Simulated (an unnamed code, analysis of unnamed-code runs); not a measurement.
# V_Ga in monolayer GaS: energy, spin and levels

We look for the structure, spin, formation energy and gap states of neutral V_Ga in monolayer GaS. Model: a cell of 64 host atoms with 1 Ga taken out.

Main program and level: unnamed code; plane-wave PAW DFT, PBEsol; supercells relaxed in a periodic cell with vacuum, the primitive cell and the final single points with the Coulomb interaction cut along the normal.

Report form: the programs' logs are mostly left out.

## (1) Set-up

The cell holds 63 atoms: 31 Ga and 32 S. Its edges and angles: a = 14.303 Å, b = 14.303 Å, c = 36.000 Å, α = 90.0°, β = 90.0°, γ = 120.0°. It derives from GaS (GaS monolayer (from R-3m)), repeated 4×4×1. Vacuum lies along c. Nearest the centre at fractional (0.417, 0.583, 0.466): S42 at 2.33 Å, S46 at 2.33 Å, S26 at 2.33 Å, Ga25 at 2.43 Å, Ga21 at 3.58 Å, Ga40 at 3.58 Å, Ga5 at 3.58 Å, Ga44 at 3.58 Å.

As a file:

```xyz
63
Lattice="14.3033 0.0000 0.0000 -7.1517 12.3871 0.0000 0.0000 0.0000 36.0000" Properties=species:S:1:pos:R:3
Ga    1.7879    1.0323   16.7840
Ga    1.7879    1.0323   19.2160
S     0.0000    0.0000   15.7002
S     0.0000    2.0645   20.2998
Ga    0.0000    4.1290   16.7840
Ga    0.0000    4.1290   19.2160
S    -1.7879    3.0968   15.7002
S    -1.7879    5.1613   20.2998
Ga   -1.7879    7.2258   16.7840
Ga   -1.7879    7.2258   19.2160
S    -3.5758    6.1935   15.7002
S    -3.5758    8.2580   20.2998
Ga   -3.5758   10.3225   16.7840
Ga   -3.5758   10.3225   19.2160
S    -5.3637    9.2903   15.7002
S    -5.3637   11.3548   20.2998
Ga    5.3638    1.0323   16.7840
Ga    5.3638    1.0323   19.2160
S     3.5758    0.0000   15.7002
S     3.5758    2.0645   20.2998
Ga    3.5758    4.1290   16.7840
Ga    3.5758    4.1290   19.2160
S     1.7879    3.0968   15.7002
S     1.7879    5.1613   20.2998
Ga    1.7879    7.2258   19.2160
S     0.0000    6.1935   15.7002
S     0.0000    8.2580   20.2998
Ga    0.0000   10.3225   16.7840
Ga    0.0000   10.3225   19.2160
S    -1.7879    9.2903   15.7002
S    -1.7879   11.3548   20.2998
Ga    8.9396    1.0323   16.7840
Ga    8.9396    1.0323   19.2160
S     7.1517    0.0000   15.7002
S     7.1517    2.0645   20.2998
Ga    7.1517    4.1290   16.7840
Ga    7.1517    4.1290   19.2160
S     5.3638    3.0968   15.7002
S     5.3638    5.1613   20.2998
Ga    5.3638    7.2258   16.7840
Ga    5.3638    7.2258   19.2160
S     3.5758    6.1935   15.7002
S     3.5758    8.2580   20.2998
Ga    3.5758   10.3225   16.7840
Ga    3.5758   10.3225   19.2160
S     1.7879    9.2903   15.7002
S     1.7879   11.3548   20.2998
Ga   12.5154    1.0323   16.7840
Ga   12.5154    1.0323   19.2160
S    10.7275    0.0000   15.7002
S    10.7275    2.0645   20.2998
Ga   10.7275    4.1290   16.7840
Ga   10.7275    4.1290   19.2160
S     8.9396    3.0968   15.7002
S     8.9396    5.1613   20.2998
Ga    8.9396    7.2258   16.7840
Ga    8.9396    7.2258   19.2160
S     7.1517    6.1935   15.7002
S     7.1517    8.2580   20.2998
Ga    7.1517   10.3225   16.7840
Ga    7.1517   10.3225   19.2160
S     5.3638    9.2903   15.7002
S     5.3638   11.3548   20.2998
```

The cell's shortest repeat is 14.3 Å.

## (2) The perfect sheet

One layer is cut from the bulk crystal and relaxed, atoms and in-plane cell, with the Coulomb interaction cut along the normal so that the layer doesn't feel its images.

Input file cell/input.yaml:

```yaml
crystal:
  lattice:
    - [3.603649, 0.0, 0.0]
    - [-1.801824, 3.120851, 0.0]
    - [0.0, 0.0, 28.567396]
  atoms:
    - { symbol: Ga, position: [0.6666667, 0.3333333, 0.4573587] }
    - { symbol: Ga, position: [0.6666667, 0.3333333, 0.5426413] }
    - { symbol: S, position: [0.0, 0.0, 0.4200593] }
    - { symbol: S, position: [0.3333333, 0.6666667, 0.5799407] }
  periodic: [true, true, false]
basis:
  ecutwfc: 420
  xc_grid: 2
hamiltonian:
  xc: pbesol
  pseudopotentials: { kind: paw, paw: { folder: soft_1 }, xc_functional: pbe }
kpoints:
  mp_grid: { grid: [11, 11, 1] }
scf:
  occupations: { method: fermi_dirac, width: 0.02 }
  max_iter: 100
relax:
  f_tol: 0.005
  max_steps: 60
  cell: {}
output:
  forces: true
checkpoint:
  write: "../cell.run"
  compress: false
  write_wavefunctions: false
  write_every: 100000
```

Launch:

```console
> dft run input.yaml --threads 32 --pin off --max-ram 84787MiB --backend cuda --events-out ev --progress --plain --runs-dir out --max-vram 78GiB
```

Elapsed: 3.6 s, on 1 × NVIDIA GB200 with 32 threads of Arm Neoverse V2, shared host; peak memory 1.1 GiB.

The in-plane vectors went from 3.604 and 3.604 Å, as in the bulk, to 3.576 and 3.576 Å; the layer is 4.60 Å thick between its outer atoms.

## (3) Does the sheet stay flat and symmetric?

The defect-free supercell is relaxed from atoms displaced by 0.08 Å at random. A buckling or a charge-density wave of the sheet itself would otherwise be counted to the defect.

Input file pristine.relax/input.yaml:

```yaml
crystal:
  lattice:
    - [14.3033331504, -1.1458e-06, 0.0]
    - [-7.1516655829, 12.3870504399, 0.0]
    - [0.0, 0.0, 17.0]
  atoms:
    - { symbol: Ga, position: [0.1666666667, 0.0833333333, 0.4284729991] }
    - { symbol: Ga, position: [0.1666666667, 0.0833333333, 0.5715270009] }
    - { symbol: S, position: [0.0, 0.0, 0.3647166333] }
    - { symbol: S, position: [0.0833333333, 0.1666666667, 0.6352833667] }
[... 54 atom lines left out ...]
    - { symbol: S, position: [0.75, 0.5, 0.3647166333] }
    - { symbol: S, position: [0.8333333333, 0.6666666667, 0.6352833667] }
    - { symbol: Ga, position: [0.9166666667, 0.8333333333, 0.4284729991] }
    - { symbol: Ga, position: [0.9166666667, 0.8333333333, 0.5715270009] }
    - { symbol: S, position: [0.75, 0.75, 0.3647166333] }
    - { symbol: S, position: [0.8333333333, 0.9166666667, 0.6352833667] }
basis:
  ecutwfc: 420
  xc_grid: 2
hamiltonian:
  xc: pbesol
  pseudopotentials: { kind: paw, paw: { folder: soft_1 }, xc_functional: pbe }
kpoints:
  mp_grid: { grid: [2, 2, 1] }
scf:
  occupations: { method: fermi_dirac, width: 0.01 }
  max_iter: 100
output:
  forces: true
relax:
  f_tol: 0.015
  max_steps: 100
  random_displacement: { amplitude: 0.08, seed: 4037 }
```

The job ended after 5.8 s (1 × NVIDIA GB200 with 32 threads; peak memory 1.5 GiB; 22 s of CPU time).

At a 2×2×1 Γ-centred mesh the symmetric supercell lies within 1 meV an atom of the primitive cell's dense mesh.

It returns to the energy of the symmetric cell, so the symmetric sheet is kept as the host.

## (4) Band edges against the vacuum level

With the interaction cut along the normal, the potential far from the sheet is the zero of energy, so band edges and defect states of different cells share one scale, as long as a cell has no dipole along the normal.

Input file host/input.yaml:

```yaml
crystal:
  lattice:
    - [3.5758332876, -2.864e-07, 0.0]
    - [-1.7879163957, 3.09676261, 0.0]
    - [0.0, 0.0, 36.0]
  atoms:
    - { symbol: Ga, position: [0.6666666667, 0.3333333333, 0.4662233607] }
    - { symbol: Ga, position: [0.6666666667, 0.3333333333, 0.5337766393] }
    - { symbol: S, position: [0.0, 0.0, 0.4361161879] }
    - { symbol: S, position: [0.3333333333, 0.6666666667, 0.5638838121] }
  periodic: [true, true, false]
basis:
  ecutwfc: 420
  xc_grid: 2
hamiltonian:
  xc: pbesol
  pseudopotentials: { kind: paw, paw: { folder: soft_1 }, xc_functional: pbe }
kpoints:
  mp_grid: { grid: [8, 8, 1] }
  band_path: { path: [VBM, CBM], npoints: 1 }
scf:
  occupations: { method: fixed }
  max_iter: 100
output:
  forces: true
  eigenvalues: true
  write_potential: true
  volumetric_format: npy
```

Wall time 2.8 s (1 × NVIDIA GB200 with 32 threads); peak memory 1.4 GiB.

The band edges were searched for over the zone, on the density of this mesh. The valence top lies 6.23 eV and the conduction bottom 3.72 eV below the vacuum level: a gap of 2.52 eV.

## (5) Relaxing the neutral defect

Atoms start from random displacements, so no symmetry is imposed. The relaxation runs in a plain periodic cell, 19 Å high against 36 Å with the cut-off, with 14 Å between the perfect sheet and its image; that is cheaper, but a defect with a dipole feels the field of its images there. The electron count is odd, and the moment is held at 1 μB.

Input file q0_M1.relax_smeared/input.yaml:

```yaml
crystal:
  lattice:
    - [14.30333315, -1.15e-06, 0.0]
    - [-7.15166558, 12.38705044, 0.0]
    - [0.0, 0.0, 19.0]
  atoms:
    - { symbol: Ga, position: [0.16666667, 0.08333333, 0.43600216] }
    - { symbol: Ga, position: [0.16666667, 0.08333333, 0.56399784] }
    - { symbol: S, position: [0.0, 0.0, 0.37895699] }
    - { symbol: S, position: [0.08333333, 0.16666667, 0.62104301] }
    - { symbol: Ga, position: [0.16666667, 0.33333333, 0.43600216] }
    - { symbol: Ga, position: [0.16666667, 0.33333333, 0.56399784] }
    - { symbol: S, position: [0.0, 0.25, 0.37895699] }
    - { symbol: S, position: [0.08333333, 0.41666667, 0.62104301] }
    - { symbol: Ga, position: [0.16666667, 0.58333333, 0.43600216] }
    - { symbol: Ga, position: [0.16666667, 0.58333333, 0.56399784] }
    - { symbol: S, position: [0.0, 0.5, 0.37895699] }
    - { symbol: S, position: [0.08333333, 0.66666667, 0.62104301] }
    - { symbol: Ga, position: [0.16666667, 0.83333333, 0.43600216] }
    - { symbol: Ga, position: [0.16666667, 0.83333333, 0.56399784] }
    - { symbol: S, position: [0.0, 0.75, 0.37895699] }
    - { symbol: S, position: [0.08333333, 0.91666667, 0.62104301] }
    - { symbol: Ga, position: [0.41666667, 0.08333333, 0.43600216] }
    - { symbol: Ga, position: [0.41666667, 0.08333333, 0.56399784] }
    - { symbol: S, position: [0.25, 0.0, 0.37895699] }
    - { symbol: S, position: [0.33333333, 0.16666667, 0.62104301] }
    - { symbol: Ga, position: [0.41666667, 0.33333333, 0.43600216] }
    - { symbol: Ga, position: [0.41666667, 0.33333333, 0.56399784] }
    - { symbol: S, position: [0.25, 0.25, 0.37895699] }
    - { symbol: S, position: [0.33333333, 0.41666667, 0.62104301] }
    - { symbol: Ga, position: [0.41666667, 0.58333333, 0.56399784] }
    - { symbol: S, position: [0.25, 0.5, 0.37895699] }
    - { symbol: S, position: [0.33333333, 0.66666667, 0.62104301] }
    - { symbol: Ga, position: [0.41666667, 0.83333333, 0.43600216] }
    - { symbol: Ga, position: [0.41666667, 0.83333333, 0.56399784] }
    - { symbol: S, position: [0.25, 0.75, 0.37895699] }
    - { symbol: S, position: [0.33333333, 0.91666667, 0.62104301] }
    - { symbol: Ga, position: [0.66666667, 0.08333333, 0.43600216] }
    - { symbol: Ga, position: [0.66666667, 0.08333333, 0.56399784] }
    - { symbol: S, position: [0.5, 0.0, 0.37895699] }
    - { symbol: S, position: [0.58333333, 0.16666667, 0.62104301] }
    - { symbol: Ga, position: [0.66666667, 0.33333333, 0.43600216] }
    - { symbol: Ga, position: [0.66666667, 0.33333333, 0.56399784] }
    - { symbol: S, position: [0.5, 0.25, 0.37895699] }
    - { symbol: S, position: [0.58333333, 0.41666667, 0.62104301] }
    - { symbol: Ga, position: [0.66666667, 0.58333333, 0.43600216] }
    - { symbol: Ga, position: [0.66666667, 0.58333333, 0.56399784] }
    - { symbol: S, position: [0.5, 0.5, 0.37895699] }
    - { symbol: S, position: [0.58333333, 0.66666667, 0.62104301] }
    - { symbol: Ga, position: [0.66666667, 0.83333333, 0.43600216] }
    - { symbol: Ga, position: [0.66666667, 0.83333333, 0.56399784] }
    - { symbol: S, position: [0.5, 0.75, 0.37895699] }
    - { symbol: S, position: [0.58333333, 0.91666667, 0.62104301] }
    - { symbol: Ga, position: [0.91666667, 0.08333333, 0.43600216] }
    - { symbol: Ga, position: [0.91666667, 0.08333333, 0.56399784] }
    - { symbol: S, position: [0.75, 0.0, 0.37895699] }
    - { symbol: S, position: [0.83333333, 0.16666667, 0.62104301] }
    - { symbol: Ga, position: [0.91666667, 0.33333333, 0.43600216] }
    - { symbol: Ga, position: [0.91666667, 0.33333333, 0.56399784] }
    - { symbol: S, position: [0.75, 0.25, 0.37895699] }
    - { symbol: S, position: [0.83333333, 0.41666667, 0.62104301] }
    - { symbol: Ga, position: [0.91666667, 0.58333333, 0.43600216] }
    - { symbol: Ga, position: [0.91666667, 0.58333333, 0.56399784] }
    - { symbol: S, position: [0.75, 0.5, 0.37895699] }
    - { symbol: S, position: [0.83333333, 0.66666667, 0.62104301] }
    - { symbol: Ga, position: [0.91666667, 0.83333333, 0.43600216] }
    - { symbol: Ga, position: [0.91666667, 0.83333333, 0.56399784] }
    - { symbol: S, position: [0.75, 0.75, 0.37895699] }
    - { symbol: S, position: [0.83333333, 0.91666667, 0.62104301] }
basis:
  ecutwfc: 420
  xc_grid: 2
hamiltonian:
  xc: pbesol
  pseudopotentials: { kind: paw, paw: { folder: soft_1 }, xc_functional: pbe }
kpoints:
  mp_grid: { grid: [2, 2, 1] }
magnetization:
  spin_polarized: true
  initial_magnetization: 1
  spin_locking: { lock_magnetization: hard }
scf:
  occupations: { method: fermi_dirac, width: 0.01 }
  max_iter: 100
output:
  forces: true
relax:
  f_tol: 0.03
  max_steps: 80
  random_displacement: { amplitude: 0.08, seed: 3987 }
```

It took 44 s on 1 × NVIDIA GB200 with 32 threads; peak memory 2.1 GiB; 3.7 min of CPU time.

In the next tables energies count from the displaced start, and moves from the positions in the input.

The steps of the relaxation:

```
step  energy less that of the first step (eV)  largest force component (eV/Å)
   1                                   0.0000                          1.6081
   2                                  -2.1176                          0.7934
   3                                  -2.7681                          0.2715
   4                                  -2.9661                          0.6569
   5                                  -3.1641                          0.8220
   6                                  -3.3514                          0.7876
   7                                  -3.5101                          0.4743
   8                                  -3.6148                          0.3420
   9                                  -3.6691                          0.0276
  10                                  -3.6691                          0.0282
  11                                  -3.6694                          0.0477
  12                                  -3.6710                          0.0082
  13                                  -3.6710                          0.0082
```

The atoms that moved most (Å, from the sites as typed, ahead of the random displacement, the mean shift of all atoms taken out):

```
atom      dx      dy      dz  length
Ga25   0.000  -0.001  -1.198   1.198
 S26   0.184   0.109   0.579   0.617
 S46  -0.003  -0.215   0.578   0.617
 S42  -0.186   0.107   0.575   0.614
 S43  -0.185  -0.109  -0.542   0.583
 S24   0.003   0.214  -0.542   0.583
 S27   0.187  -0.108  -0.538   0.580
 S20  -0.001  -0.017   0.078   0.080
```

Neighbours of the ideal centre at the end:

```
atom  distance (Å)
Ga25         1.231
 S42         1.918
 S46         1.918
 S26         1.921
 S43         3.498
 S24         3.500
 S27         3.503
Ga44         3.640
 Ga5         3.643
Ga40         3.643
Ga21         3.644
Ga28         3.648
 Ga9         3.650
```

All neutral relaxations:

```
moment (μB)  filling        outcome  structures computed  largest displacement from the input (Å)  added thickness (Å)  time
          1    fixed  not converged                    2                                        -                    -  20 s
          1  smeared      converged                   13                                     1.20                 0.12  44 s
```

With the common shift of the atoms taken out, the largest displacement is 1.20 Å, and the sheet with its defect is 0.12 Å thicker than the perfect one.

## (6) Energies and states on the vacuum scale

Single points with the cut-off give energies without the images along the normal, and levels against the vacuum; the images in the plane remain.

The cell differs from the one that the last finished run ended in (c 19.000 → 36.000 Å).

Input file q0_M1.point.pbesol/input.yaml:

```yaml
crystal:
  lattice:
    - [14.30333315, -1.15e-06, 0.0]
    - [-7.15166558, 12.38705044, 0.0]
    - [0.0, 0.0, 36.0]
  atoms:
    - { symbol: Ga, position: [0.1667781, 0.08379489, 0.46761269] }
    - { symbol: Ga, position: [0.16657503, 0.08329415, 0.53533413] }
[... 21 atom lines left out ...]
    - { symbol: S, position: [0.34201913, 0.43395121, 0.54874651] }
    - { symbol: Ga, position: [0.41651727, 0.58328879, 0.50040421] }
    - { symbol: S, position: [0.26712515, 0.50881377, 0.45211042] }
[... 15 atom lines left out ...]
    - { symbol: S, position: [0.49116572, 0.50862103, 0.4520154] }
    - { symbol: S, position: [0.56586103, 0.65784513, 0.54872863] }
[... 2 atom lines left out ...]
    - { symbol: S, position: [0.49100391, 0.73265804, 0.45208974] }
[... 16 atom lines left out ...]
    - { symbol: S, position: [0.83436016, 0.91717719, 0.56584686] }
  periodic: [true, true, false]
basis:
  ecutwfc: 420
  xc_grid: 2
hamiltonian:
  xc: pbesol
  pseudopotentials: { kind: paw, paw: { folder: soft_1 }, xc_functional: pbe }
kpoints:
  mp_grid: { grid: [2, 2, 1] }
magnetization:
  spin_polarized: true
  initial_magnetization: 1
  spin_locking: { lock_magnetization: hard }
scf:
  occupations: { method: fermi_dirac, width: 0.01 }
  max_iter: 100
output:
  forces: true
  eigenvalues: true
  eigenstates: { localisation: true }
  populations: true
checkpoint:
  write: "../q0_M1.point.pbesol.run"
  compress: false
  write_wavefunctions: false
  write_every: 100000
```

Elapsed: 22 s, on 1 × NVIDIA GB200 with 32 threads; peak memory 10 GiB; 4.7 min of CPU time.

With the cut-off the largest force on the relaxed structure is 0.009 eV/Å, so the structure stays at rest.

States next to the filling edge at the first k-point, on the run's own zero (eigenstates.tsv). The participation number counts the atoms that a state is spread over, of 63; bands count from 0.

```
spin  band  energy (eV)  occupation  participation  largest share on  share
down   291       -6.445        1.00           36.7               S54   0.06
down   292       -6.323        1.00           27.6               S16   0.09
down   293       -6.250        1.00           38.0               S11   0.05
down   294       -6.247        1.00           41.9               S42   0.05
down   295       -6.236        1.00           34.2               S23   0.05
down   296       -5.854        0.31           24.7               S27   0.08
down   297       -5.847        0.18           24.6               S43   0.07
down   298       -4.101        0.00            9.1              Ga25   0.27
down   299       -3.661        0.00           60.7               S30   0.02
down   300       -3.494        0.00           55.8                S3   0.03
down   301       -3.493        0.00           56.1               S55   0.03
  up   292       -6.330        1.00           27.5               S16   0.08
  up   293       -6.290        1.00           41.0               S30   0.05
  up   294       -6.288        1.00           37.9               S20   0.05
  up   295       -6.286        1.00           31.2               S63   0.06
  up   296       -5.925        1.00           25.1               S27   0.08
  up   297       -5.924        1.00           25.1               S43   0.06
  up   298       -4.117        0.00            9.0              Ga25   0.27
  up   299       -3.675        0.00           60.4               S30   0.02
  up   300       -3.505        0.00           55.8                S3   0.03
  up   301       -3.504        0.00           56.3               S55   0.03
  up   302       -3.501        0.00           55.3               S54   0.03
```

The atoms' spheres hold 0.55 of the 1 μB, none over 0.04 μB.

Formation energy from total energies, with Ga (alpha-Ga (Cmce)) as references:

```
total moment (μB)  formation energy (eV)
                1                   2.59
```

At the limits that the elements set: 2.59 eV (Ga-rich) and 1.27 eV (S-rich); other compounds of these elements are not counted.

## (7) What came out

```yaml
valence_top_of_the_perfect_sheet_below_vacuum: 6.23 eV
gap_of_the_perfect_sheet_pbesol: 2.52 eV
largest_displacement_common_shift_taken_out: 1.20 Å
atoms_nearest_to_the_centre: Ga 1.23, S 1.92, S 1.92, S 1.92, S 3.50, S 3.50, S 3.50 Å
formation_energy_elements_as_references_pbesol: 2.59 eV
moment_of_the_lowest_state_among_those_obtained: 1 μB
```

In words: Under PBEsol the neutral defect costs 2.59 eV against the perfect sheet and the elements' reference phases, with the moment held at 1 μB, the only one obtained. Limits: the images lie 14.3 Å apart in the plane; semilocal functionals make the gap too small and spread bound carriers; Kohn–Sham levels are not transition levels, and excitons, strong in sheets, are left out; a free-standing sheet, no substrate.

[Logs are printed without paths, hosts, clocks, repeated set-up lines and the standing remarks that a program may print on its own settings, such as how far it seeks lower states.]

[Hosts, paths, dates, database ids (printed as entryN), source tags and the programs' standing remarks are cut or masked in the printed files.]

[Maps of the electrostatic potential energy from the unnamed code leave out the sawtooth potential of an applied field or a dipole correction, so their vacuum need not be flat.]
